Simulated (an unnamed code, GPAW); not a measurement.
# Y2ClF (model structure): what the settings do to the optical spectrum, part 2 of 2

Settings are changed, step by step, from a base run on Y2ClF (model structure). The structure is a model built here, which may or may not match a known phase. The cell is first relaxed with the unnamed code.

GPAW 26.7.0; DFT, PBE, plane-wave PAW (GPAW data sets), scalar-relativistic, RPA, optical limit.

So far. Step 3 (Ground state): There are states at the Fermi level within the smearing, so the occupations stay smeared and the carriers get a Drude term. Step 6 (Fewer bands): The most distinct maxima of the absorbance of the free sheet (base run) lie at 2.59, 6.49, 7.10, 8.39 and 10.03 eV, the highest at 6.49 eV.

### 7. Local-field cutoff, 15 eV

Local fields come from the short-wavelength part of the response; the cutoff sets how many plane waves describe it.

Input file df.py:

```python
from gpaw.response.df import DielectricFunction

df = DielectricFunction('full.gpw', frequencies={'type': 'nonlinear', 'domega0': 0.03, 'omega2': 8},
                        ecut=15,
                        eta=0.05,
                        nbands=63,
                        truncation='2D',
                        rate=0.1,
                        txt='df.txt')
for direction in ['z']:
    df.get_polarizability(xc='RPA', direction=direction, filename=f'df_{direction}.csv')
```

On the command line:

```bash
> OMP_NUM_THREADS=1 python df.py
```

Numbers of over 12 decimals in the logs are rounded to 6 here.

What it wrote:

```text
Using integrator: PointIntegrator
NonLinearFrequencyDescriptor(from 0.000 to 62.066 eV, 492 points)
Nonperiodic BCs:  [False False  True]
Using integrator: PointIntegrator
NonLinearFrequencyDescriptor(from 0.000 to 62.066 eV, 492 points)
Nonperiodic BCs:  [False False  True]
Using integrator: PointIntegrator

Calculating chi0 body with:
    Ground state adapter containing:
    Number of spins: 1
    Number of kpoints: 576
    Number of irreducible kpoints: 61
    Number of completely occupied states: 16
    Number of partially occupied states: 19

[...]
Integral kind: spectral function wings

Calculating drude chi0 with:
    Number of frequency points:492
    Plasma frequency decay rate: 0.1 eV

    Ground state adapter containing:
    Number of spins: 1
    Number of kpoints: 576
    Number of irreducible kpoints: 61
    Number of completely occupied states: 16
    Number of partially occupied states: 19

Symmetries of q_c:
    Direct symmetries (Uq -> q): 6
    Indirect symmetries (TUq -> q): 6
In total 12 allowed symmetries.

61 groups of equivalent kpoints. 89.409722% reduction.

Integral kind: intraband
Plasma frequency:
[[1.24+0.j 0.  -0.j 0.  -0.j]
 [0.  -0.j 1.24+0.j 0.  +0.j]
 [0.  +0.j 0.  +0.j 0.01-0.j]]
```

The local-field cutoff is low, so local fields may not be converged.

The Im polarisability per area has structure finer than the step of the table below, so its rows give means over 0.5 eV, whole bins alone (the curve runs from 0.305 to 16.2 eV). Peaks (eV: height): base run 13.51: 1.11, 14.31: 1.04; local-field cutoff, 15 eV 12.75: 1.00, 13.25: 1.02, 14.31: 0.735.

The runs together. Table of Im polarisability per area by photon energy; means over each step:

```
photon energy (eV)  base run (Å)  local-field cutoff, 15 eV (Å)
               1.0       0.00228                        0.00233
               1.5       0.00816                        0.00823
               2.0        0.0239                         0.0236
               2.5        0.0382                         0.0370
               3.0        0.0375                         0.0332
               3.5        0.0357                         0.0361
               4.0        0.0774                         0.0792
               4.5        0.0854                         0.0758
               5.0         0.104                         0.0989
               5.5        0.0962                          0.113
               6.0         0.118                          0.119
               6.5        0.0851                         0.0822
               7.0        0.0793                         0.0820
               7.5         0.173                          0.172
               8.0        0.0968                         0.0973
               8.5         0.150                          0.164
               9.0         0.213                          0.216
               9.5         0.259                          0.257
              10.0         0.227                          0.215
              10.5         0.251                          0.255
              11.0         0.421                          0.433
              11.5         0.391                          0.396
              12.0         0.374                          0.489
              12.5         0.478                          0.693
              13.0         0.766                          0.931
              13.5          1.02                          0.904
              14.0         0.898                          0.690
              14.5         0.992                          0.671
              15.0         0.813                          0.431
              15.5         0.518                          0.299
```

### 8. Carrier damping, 0.01 eV

The carriers' scattering rate is a typed number in the Drude term.

Input file df.py:

```python
from gpaw.response.df import DielectricFunction

df = DielectricFunction('full.gpw', frequencies={'type': 'nonlinear', 'domega0': 0.03, 'omega2': 8},
                        ecut=50,
                        eta=0.05,
                        nbands=63,
                        truncation='2D',
                        rate=0.01,
                        txt='df.txt')
for direction in ['x']:
    df.get_polarizability(xc='RPA', direction=direction, filename=f'df_{direction}.csv')
```

On the command line:

```bash
> OMP_NUM_THREADS=1 python df.py
```

What it wrote:

```text
Using integrator: PointIntegrator
NonLinearFrequencyDescriptor(from 0.000 to 62.066 eV, 492 points)
Nonperiodic BCs:  [False False  True]
Using integrator: PointIntegrator
NonLinearFrequencyDescriptor(from 0.000 to 62.066 eV, 492 points)
Nonperiodic BCs:  [False False  True]
Using integrator: PointIntegrator

Calculating chi0 body with:
    Ground state adapter containing:
    Number of spins: 1
    Number of kpoints: 576
    Number of irreducible kpoints: 61
    Number of completely occupied states: 16
    Number of partially occupied states: 19

[...]
Integral kind: spectral function wings

Calculating drude chi0 with:
    Number of frequency points:492
    Plasma frequency decay rate: 0.01 eV

    Ground state adapter containing:
    Number of spins: 1
    Number of kpoints: 576
    Number of irreducible kpoints: 61
    Number of completely occupied states: 16
    Number of partially occupied states: 19

Symmetries of q_c:
    Direct symmetries (Uq -> q): 6
    Indirect symmetries (TUq -> q): 6
In total 12 allowed symmetries.

61 groups of equivalent kpoints. 89.409722% reduction.

Integral kind: intraband
Plasma frequency:
[[1.24+0.j 0.  -0.j 0.  -0.j]
 [0.  -0.j 1.24+0.j 0.  +0.j]
 [0.  +0.j 0.  +0.j 0.01-0.j]]
```

The absorbance of the free sheet has structure finer than the step of the table below, so its rows give means over 0.5 eV, whole bins alone (the curve runs from 0.305 to 16.2 eV). Peaks (eV: height): base run 2.59: 7.71, 4.42: 5.97, 5.22: 7.04, 6.49: 11.4, 7.10: 8.48, 8.39: 8.34, 10.03: 8.15; carrier damping, 0.01 eV 2.59: 7.67, 5.22: 7.03, 6.49: 11.4, 7.10: 8.48, 8.39: 8.34, 10.03: 8.15, 14.77: 5.63.

The runs together. Absorbance of the free sheet against photon energy; means over each step:

```
photon energy (eV)  base run (%)  carrier damping, 0.01 eV (%)
               1.0         0.811                         0.491
               1.5          1.33                          1.19
               2.0          3.79                          3.72
               2.5          6.75                          6.71
               3.0          6.78                          6.75
               3.5          4.93                          4.91
               4.0          4.02                          4.00
               4.5          5.34                          5.32
               5.0          6.15                          6.14
               5.5          5.40                          5.39
               6.0          8.90                          8.90
               6.5          9.92                          9.91
               7.0          7.52                          7.51
               7.5          6.74                          6.73
               8.0          7.13                          7.13
               8.5          7.96                          7.96
               9.0          7.55                          7.55
               9.5          7.54                          7.54
              10.0          7.18                          7.18
              10.5          6.65                          6.65
              11.0          6.96                          6.95
              11.5          6.02                          6.02
              12.0          4.77                          4.77
              12.5          3.89                          3.89
              13.0          4.33                          4.33
              13.5          4.32                          4.32
              14.0          4.38                          4.37
              14.5          5.17                          5.17
              15.0          4.87                          4.86
              15.5          3.92                          3.92
```

### 9. Outcome

The carriers' damping of 0.1 eV is typed, not computed; it shapes the response at the lowest energies. The curves end at 16 eV, about where the summed bands run out. GPAW gives the polarisability directly, with the Coulomb interaction cut off across the sheet. In this version of GPAW the matrix elements of the optical limit are incomplete, which can lower ε − 1 by up to a tenth where first-row anions or d states rule, and shift it by more in d metals. GPAW's carrier term has the form −ωp²/(ω + i·rate)², which damps like twice the rate and fails at low energy, so the curves leave the lowest energies out. In the base run the sum runs over mesh points 0.08 Å⁻¹ apart with no interpolation, so peaks are partly noise of the mesh, and the Drude plasma energy, a sum over the Fermi surface, isn't converged.

[Machine, clock and banner lines and Python warnings are left out of the logs.]

[Logs are printed without paths, hosts, clocks, repeated set-up lines and the standing remarks that a program may print on its own settings, such as how far it seeks lower states.]

[Hosts, paths, dates, database ids (printed as entryN), source tags and the programs' standing remarks are cut or masked in the printed files.]
